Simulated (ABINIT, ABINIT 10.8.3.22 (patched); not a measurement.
# A GW run on KMgF3 (Pm-3m) in ABINIT, with inputs changed

Aim: change inputs of a GW run on KMgF3 (Pm-3m) and see what moves.

Program: ABINIT 10.8.3.22 (patched build). Level of theory: PBE and many-body steps on it, plane waves. Results are calculated unless marked as measured.

### Step 1. Starting point

The structure is cubic, space group Pm-3m (No. 221). The conventional cell has a = 3.986 Å, b = 3.986 Å, c = 3.986 Å, α = 90.00°, β = 90.00°, γ = 90.00°. Nearest to K lie 12 F at 2.82 Å. Nearest to Mg lie 6 F at 1.99 Å. Nearest to F lie 2 Mg at 1.99 Å and 4 K at 2.82 Å. Farther neighbours and most contacts between anions are not listed.

The cell and positions come from the Crystallography Open Database and are kept as given unless a step says otherwise.

### Step 2. Screening, 2×2×2 mesh, 67 bands, screening to 122.5 eV

This step: ABINIT 10.8.3.22 (patched build); RPA screening on PBE, plane waves, norm-conserving pseudopotentials.

The RPA dielectric matrix is built and inverted for each q.

File run.abi:

```
acell 3*1.0 Angstrom
rprim 
  3.985900000000 0.000000000000 0.000000000000
  0.000000000000 3.985900000000 0.000000000000
  0.000000000000 0.000000000000 3.985900000000
ntypat 3
znucl 19 12 9
natom 5
typat 1 2 3 3 3
xred 
  0.500000000000 0.500000000000 0.500000000000
  0.000000000000 0.000000000000 0.000000000000
  0.500000000000 0.000000000000 0.000000000000
  0.000000000000 0.500000000000 0.000000000000
  0.000000000000 0.000000000000 0.500000000000
pp_dirpath "pseudos"
pseudos "K.upf, Mg.upf, F.upf"
ecut 38
ngkpt 2 2 2
nshiftk 1
shiftk 0 0 0
kptopt 1
chksymbreak 0
istwfk *1
occopt 1
irdwfk 1
optdriver 3
nband 67
ecuteps 4.5
inclvkb 2
awtr 1
symchi 1
indata_prefix "in"
outdata_prefix "out"
tmpdata_prefix "tmp"
```

Command:

```bash
$ abinit run.abi > log
```

Log:

```text
.Version 10.8.3.22 of ABINIT. v10.8.2 released Aug 2026.

 Symmetries : space group Pm -3 m (#221); Bravais cP (primitive cubic)
[... echo of the input left out ...]
== DATASET  1 ==================================================================
-   mpi_nproc: 1, omp_nthreads: -1 (-1 if OMP is not activated)

--- !DatasetInfo
iteration_state: {dtset: 1, }
dimensions: {natom: 5, nkpt: 4, mband: 67, nsppol: 1, nspinor: 1, nspden: 1, mpw: 4801, }
cutoff_energies: {ecut:  38.0, pawecutdg:  -1.0, }
electrons: {nelect:   4.00000000E+01, charge:   0.00000000E+00, occopt:   1.00000000E+00, tsmear:   1.00000000E-02, }

 SCREENING: Calculation of the susceptibility and dielectric matrices

 Based on a program developped by R.W. Godby, V. Olevano, G. Onida, and L. Reining.
 Incorporated in ABINIT by V. Olevano, G.-M. Rignanese, and M. Torrent.
.Using double precision arithmetic ; gwpc =  8

[... cell and pseudopotentials left out ...]
--------------------------------------------------------------------------------

 ==== K-mesh for the wavefunctions ====
 Number of points in the irreducible wedge :     4
[... list of points left out ...]
 Together with 48 symmetry operations and time-reversal symmetry
 yields     8 points in the full Brillouin Zone.

 ==== Q-mesh for the screening function ====
 Number of points in the irreducible wedge :     4
[... list of points left out ...]
 Together with 48 symmetry operations and time-reversal symmetry
 yields     8 points in the full Brillouin Zone.

 setmesh: FFT mesh size selected  =    27x   27x   27
          total number of points  =        19683

 vcoul_init : cutoff-mode = AUXILIARY_FUNCTION
 q-points for optical limit:   1
     1)      0.000010    0.000020    0.000030

- screening: taking advantage of time-reversal symmetry
- Maximum band index for partially occupied states nbvw = 20
- Remaining bands to be divided among processors   nbcw = 47
- Number of bands treated by each node ~47

 Number of electrons calculated from density =   40.0000; Expected =   40.0000
 average of density, n =  0.093602
 r_s =    1.3663
 omega_plasma =   29.5119 [eV]

 calculating chi0 at frequencies [eV] :
  1    0.000000E+00    0.000000E+00
  2    0.000000E+00    2.951194E+01

--------------------------------------------------------------------------------
  q-point number  1        q = ( 0.000000, 0.000000, 0.000000) [r.l.u.]
--------------------------------------------------------------------------------
[... chi0 elements left out ...]
 For q-point:  0.000010 0.000020 0.000030
  dielectric constant =   2.0219
  dielectric constant without local fields =   2.1606

  Average fulfillment of the sum rule on Im[epsilon] for q-point    1 :     33.88  [%]
[... wings left out ...]
  q-point number  2        q = ( 0.500000, 0.000000, 0.000000) [r.l.u.]
--------------------------------------------------------------------------------
[... chi0 elements left out ...]
  Average fulfillment of the sum rule on Im[epsilon] for q-point    2 :     41.64  [%]

 [... 2 further q-points ...]
```

It took 17 s on 1 MPI rank of Arm Neoverse V1, shared host; peak memory 0.22 GiB.

Numbers from this step:

| Quantity | Value |
| --- | --- |
| ε∞ with local fields, on this mesh, along the program's q direction | 2.022 |
| the same without local fields | 2.161 |
| plasma frequency | 29.51 eV |
| plane waves in the screening matrix | 179 |

Local fields lower ε∞ by 6 %. On a Γ-centred mesh this coarse the value itself is usually too large, while a short band sum pulls it down.

### Step 3. Base

The self-energy is evaluated for the states that the input lists, and the levels follow from it, in one-shot runs by the linearised quasiparticle equation.

This step: G0W0 on PBE, plane waves, norm-conserving pseudopotentials.

Changes to run.abi since step 2:

```diff
@@ -26,8 +26,17 @@
 irdwfk 1
-optdriver 3
+optdriver 4
 nband 67
+gwcalctyp 0
+ecutsigx 38
+symsigma 1
+nkptgw 2
+kptgw 
+  0.5000000000 0.5000000000 0.5000000000
+  0.0000000000 0.0000000000 0.0000000000
+bdgw 
+  18 23
+  18 23
 ecuteps 4.5
-inclvkb 2
-awtr 1
-symchi 1
+irdscr 1
+ppmodel 1
 indata_prefix "in"
```

Command:

```bash
$ abinit run.abi > log
```

Log:

```text
.Version 10.8.3.22 of ABINIT. v10.8.2 released Aug 2026.

 Symmetries : space group Pm -3 m (#221); Bravais cP (primitive cubic)
[... echo of the input left out ...]
== DATASET  1 ==================================================================
-   mpi_nproc: 1, omp_nthreads: -1 (-1 if OMP is not activated)

--- !DatasetInfo
iteration_state: {dtset: 1, }
dimensions: {natom: 5, nkpt: 4, mband: 67, nsppol: 1, nspinor: 1, nspden: 1, mpw: 4801, }
cutoff_energies: {ecut:  38.0, pawecutdg:  -1.0, }
electrons: {nelect:   4.00000000E+01, charge:   0.00000000E+00, occopt:   1.00000000E+00, tsmear:   1.00000000E-02, }

 SIGMA: Calculation of the GW corrections

 Based on a program developped by R.W. Godby, V. Olevano, G. Onida, and L. Reining.
 Incorporated in ABINIT by V. Olevano, G.-M. Rignanese, and M. Torrent.
.Using double precision arithmetic ; gwpc =  8

[... cell and pseudopotentials left out ...]
--------------------------------------------------------------------------------

 ==== K-mesh for the wavefunctions ====
 Number of points in the irreducible wedge :     4
[... list of points left out ...]
 Together with 48 symmetry operations and time-reversal symmetry
 yields     8 points in the full Brillouin Zone.

 ==== Q-mesh for screening function ====
 Number of points in the irreducible wedge :     4
[... list of points left out ...]
 Together with 48 symmetry operations and time-reversal symmetry
 yields     8 points in the full Brillouin Zone.

 vcoul_init : cutoff-mode = AUXILIARY_FUNCTION
 q-points for optical limit:   1
     1)      0.000010    0.000020    0.000030
 setmesh: FFT mesh size selected  =    45x   45x   45
          total number of points  =        91125

 Number of electrons calculated from density =   40.0000; Expected =   40.0000
 average of density, n =  0.093602
 r_s =    1.3663
 omega_plasma =   29.5119 [eV]

 === KS Band Gaps ===
  >>>> For spin  1
   Minimum direct gap =   7.6793 [eV], located at k-point      :   0.0000  0.0000  0.0000
   Fundamental gap    =   7.3534 [eV], Top of valence bands at :   0.5000  0.5000  0.5000
                                       Bottom of conduction at :   0.0000  0.0000  0.0000
 SIGMA fundamental parameters:
 PLASMON POLE MODEL  1
 number of plane-waves for SigmaX                 4801
 number of plane-waves for SigmaC and W            179
 number of plane-waves for wavefunctions          4801
 number of bands                                    67
 number of independent spin polarizations            1
 number of spinorial components                      1
 number of k-points in IBZ                           4
 number of q-points in IBZ                           4
 number of symmetry operations                      48
 number of k-points in BZ                            8
 number of q-points in BZ                            8
 number of frequencies for dSigma/dE                 9
 frequency step for dSigma/dE [eV]                0.25
 number of omega for Sigma on real axis              0
 max omega for Sigma on real axis  [eV]           0.00
 zcut for avoiding poles [eV]                     0.10

 EPSILON^-1 parameters (SCR file):
 dimension of the eps^-1 matrix on file            179
 dimension of the eps^-1 matrix used               179
 number of plane-waves for wavefunctions          4801
 number of bands                                    67
 number of q-points in IBZ                           4
 number of frequencies                               2
 number of real frequencies                          1
 number of imag frequencies                          1

 matrix elements of self-energy operator (all in [eV])

 Perturbative Calculation

--- !SelfEnergy_ee
iteration_state: {dtset: 1, }
kpoint     : [   0.500,    0.500,    0.500, ]
spin       : 1
KS_gap     :   10.483
QP_gap     :   15.159
Delta_QP_KS:    4.676
data: !SigmaeeData |
     Band     E0 <VxcDFT>   SigX SigC(E0)      Z dSigC/dE  Sig(E)    E-E0       E
       18   0.825 -22.989 -30.354   5.008   0.830  -0.205 -24.945  -1.956  -1.131
       19   0.825 -22.989 -30.354   5.008   0.830  -0.205 -24.945  -1.956  -1.131
       20   0.825 -22.989 -30.354   5.008   0.830  -0.205 -24.945  -1.956  -1.131
       21  11.308 -11.314  -5.632  -2.655   0.898  -0.113  -8.595   2.720  14.028
       22  11.308 -11.314  -5.632  -2.655   0.898  -0.113  -8.595   2.720  14.028
       23  11.308 -11.314  -5.632  -2.655   0.898  -0.113  -8.595   2.720  14.028

--- !SelfEnergy_ee
iteration_state: {dtset: 1, }
kpoint     : [   0.000,    0.000,    0.000, ]
spin       : 1
KS_gap     :    7.679
QP_gap     :   11.457
Delta_QP_KS:    3.778
data: !SigmaeeData |
     Band     E0 <VxcDFT>   SigX SigC(E0)      Z dSigC/dE  Sig(E)    E-E0       E
[...]
21   8.179 -10.716  -6.020  -2.705   0.898  -0.113  -8.927   1.789   9.967
       22  10.942 -10.106  -4.678  -2.614   0.902  -0.109  -7.570   2.537  13.479
       23  10.942 -10.106  -4.678  -2.614   0.902  -0.109  -7.570   2.537  13.479

== END DATASET(S) ==============================================================
================================================================================

 -outvars: echo values of variables after computation  --------
           etotal      0.0000000000E+00
            nband          67
             nkpt           4
          spgroup         221
 [... the other variables as echoed above ...]

 Calculation completed.
```

The job ended after 9.3 s (1 MPI rank; peak memory 0.25 GiB).

This step gave:

```
G0W0 gap on the points computed              : 11.10 eV
starting gap on the mesh                     : 7.354 eV
k of the valence top                         : 0.5, 0.5, 0.5
k of the conduction bottom                   : 0, 0, 0
Z at the valence top                         : 0.83
Z at the conduction bottom                   : 0.898
least direct G0W0 gap on the computed points : 11.46 eV
```

The gap on the mesh goes from 7.35 eV to 11.10 eV, a correction of +3.74 eV.

### Step 4. Coulomb singularity

Changes to run.abi since step 3:

```diff
@@ -41,2 +41,3 @@
 ppmodel 1
+gw_icutcoul 3
 indata_prefix "in"
```

Command:

```bash
$ abinit run.abi > log
```

Log:

```text
.Version 10.8.3.22 of ABINIT. v10.8.2 released Aug 2026.

 Symmetries : space group Pm -3 m (#221); Bravais cP (primitive cubic)
[... echo of the input left out ...]
== DATASET  1 ==================================================================
-   mpi_nproc: 1, omp_nthreads: -1 (-1 if OMP is not activated)

--- !DatasetInfo
iteration_state: {dtset: 1, }
dimensions: {natom: 5, nkpt: 4, mband: 67, nsppol: 1, nspinor: 1, nspden: 1, mpw: 4801, }
cutoff_energies: {ecut:  38.0, pawecutdg:  -1.0, }
electrons: {nelect:   4.00000000E+01, charge:   0.00000000E+00, occopt:   1.00000000E+00, tsmear:   1.00000000E-02, }

 SIGMA: Calculation of the GW corrections

 Based on a program developped by R.W. Godby, V. Olevano, G. Onida, and L. Reining.
 Incorporated in ABINIT by V. Olevano, G.-M. Rignanese, and M. Torrent.
.Using double precision arithmetic ; gwpc =  8

[... cell and pseudopotentials left out ...]
--------------------------------------------------------------------------------

 ==== K-mesh for the wavefunctions ====
 Number of points in the irreducible wedge :     4
[... list of points left out ...]
 Together with 48 symmetry operations and time-reversal symmetry
 yields     8 points in the full Brillouin Zone.

 ==== Q-mesh for screening function ====
 Number of points in the irreducible wedge :     4
[... list of points left out ...]
 Together with 48 symmetry operations and time-reversal symmetry
 yields     8 points in the full Brillouin Zone.

 vcoul_init : cutoff-mode = CRYSTAL
 q-points for optical limit:   1
     1)      0.000010    0.000020    0.000030
 setmesh: FFT mesh size selected  =    45x   45x   45
          total number of points  =        91125

 Number of electrons calculated from density =   40.0000; Expected =   40.0000
[...]
number of omega for Sigma on real axis              0
 max omega for Sigma on real axis  [eV]           0.00
 zcut for avoiding poles [eV]                     0.10

 EPSILON^-1 parameters (SCR file):
 dimension of the eps^-1 matrix on file            179
 dimension of the eps^-1 matrix used               179
 number of plane-waves for wavefunctions          4801
 number of bands                                    67
 number of q-points in IBZ                           4
 number of frequencies                               2
 number of real frequencies                          1
 number of imag frequencies                          1

 matrix elements of self-energy operator (all in [eV])

 Perturbative Calculation

--- !SelfEnergy_ee
iteration_state: {dtset: 1, }
kpoint     : [   0.500,    0.500,    0.500, ]
spin       : 1
KS_gap     :   10.483
QP_gap     :   15.041
Delta_QP_KS:    4.558
data: !SigmaeeData |
     Band     E0 <VxcDFT>   SigX SigC(E0)      Z dSigC/dE  Sig(E)    E-E0       E
       18   0.825 -22.989 -30.021   4.924   0.832  -0.202 -24.744  -1.755  -0.930
       19   0.825 -22.989 -30.021   4.924   0.832  -0.202 -24.744  -1.755  -0.930
       20   0.825 -22.989 -30.021   4.924   0.832  -0.202 -24.744  -1.755  -0.930
[...]
--- !SelfEnergy_ee
iteration_state: {dtset: 1, }
kpoint     : [   0.000,    0.000,    0.000, ]
spin       : 1
KS_gap     :    7.679
QP_gap     :   11.336
Delta_QP_KS:    3.657
data: !SigmaeeData |
     Band     E0 <VxcDFT>   SigX SigC(E0)      Z dSigC/dE  Sig(E)    E-E0       E
[...]
22  10.942 -10.106  -4.678  -2.530   0.904  -0.106  -7.486   2.620  13.562
       23  10.942 -10.106  -4.678  -2.530   0.904  -0.106  -7.486   2.620  13.562

== END DATASET(S) ==============================================================
================================================================================

 -outvars: echo values of variables after computation  --------
           etotal      0.0000000000E+00
            nband          67
             nkpt           4
          spgroup         221
 [... the other variables as echoed above ...]

 Calculation completed.
```

Wall time 9.2 s (1 MPI rank); peak memory 0.25 GiB.

Numbers from this step:

```
G0W0 gap on the points computed              : 10.98 eV
starting gap on the mesh                     : 7.354 eV
k of the valence top                         : 0.5, 0.5, 0.5
k of the conduction bottom                   : 0, 0, 0
Z at the valence top                         : 0.832
Z at the conduction bottom                   : 0.901
least direct G0W0 gap on the computed points : 11.34 eV
```

Against G0W0 in ABINIT (2×2×2 mesh, 67 bands, screening to 122.5 eV, Godby-Needs plasmon pole), the gap moves by −0.120 eV.

### Step 5. The runs together

Times are wall times on 1 MPI rank of Arm Neoverse V1, shared host, good to a factor of about two. A run's time includes the screening step that it read.

```
                run   mesh  bands  screening cutoff (eV)  DFT gap (eV)  gap on the mesh (eV)  direct (eV)  ε∞ used  time
               base  2×2×2     67                  122.5         7.354                11.098       11.457     2.02  27 s
Coulomb singularity  2×2×2     67                  122.5         7.354                10.978       11.336     2.02  27 s
```

### Step 6. What came out

| Property | Result |
| --- | --- |
| base | 11.098 eV |
| Coulomb singularity | 10.978 eV |
| known limits | not at the basis limit; coarse k mesh |

What this shows: Coulomb singularity: −0.120 eV against base (keys changed: gw_icutcoul). Bands and cutoff are finite, so the gap is not at the basis limit. The miss can reach some tenths of an eV and take either sign; the mesh is an error of its own. In the G0W0 runs levels were corrected at 2 k points alone, so a gap called «on the mesh» is the least over those, and an edge elsewhere would be missed. The 2×2×2 mesh is coarse for this cell, which bears on the long-range parts of exchange and screening. This is the ideal cubic cell; many perovskites, halides above all, are cubic only on average, and local tilts or off-centring can widen the gap.

[Paths, hosts, dates, memory and timing lines, banners, echoed tables and standing remarks are left out of the program output.]

[Logs are printed without paths, hosts, clocks, repeated set-up lines and the standing remarks that a program may print on its own settings, such as how far it seeks lower states.]

[Runs of the session that timed out or met a known fault of the program may be left out.]

[Hosts, paths, dates, database ids (printed as entryN), source tags and the programs' standing remarks are cut or masked in the printed files.]

[G0W0 gaps are taken among the corrected bands and points alone; a level outside them can change the order at an edge.]

[Where the unnamed code stands beside ABINIT at settings called matched, ABINIT's density can come from a denser mesh and the files from another edition; pairs whose starting gaps differed by over 0.03 eV were left out, so agreement reads better than it is.]
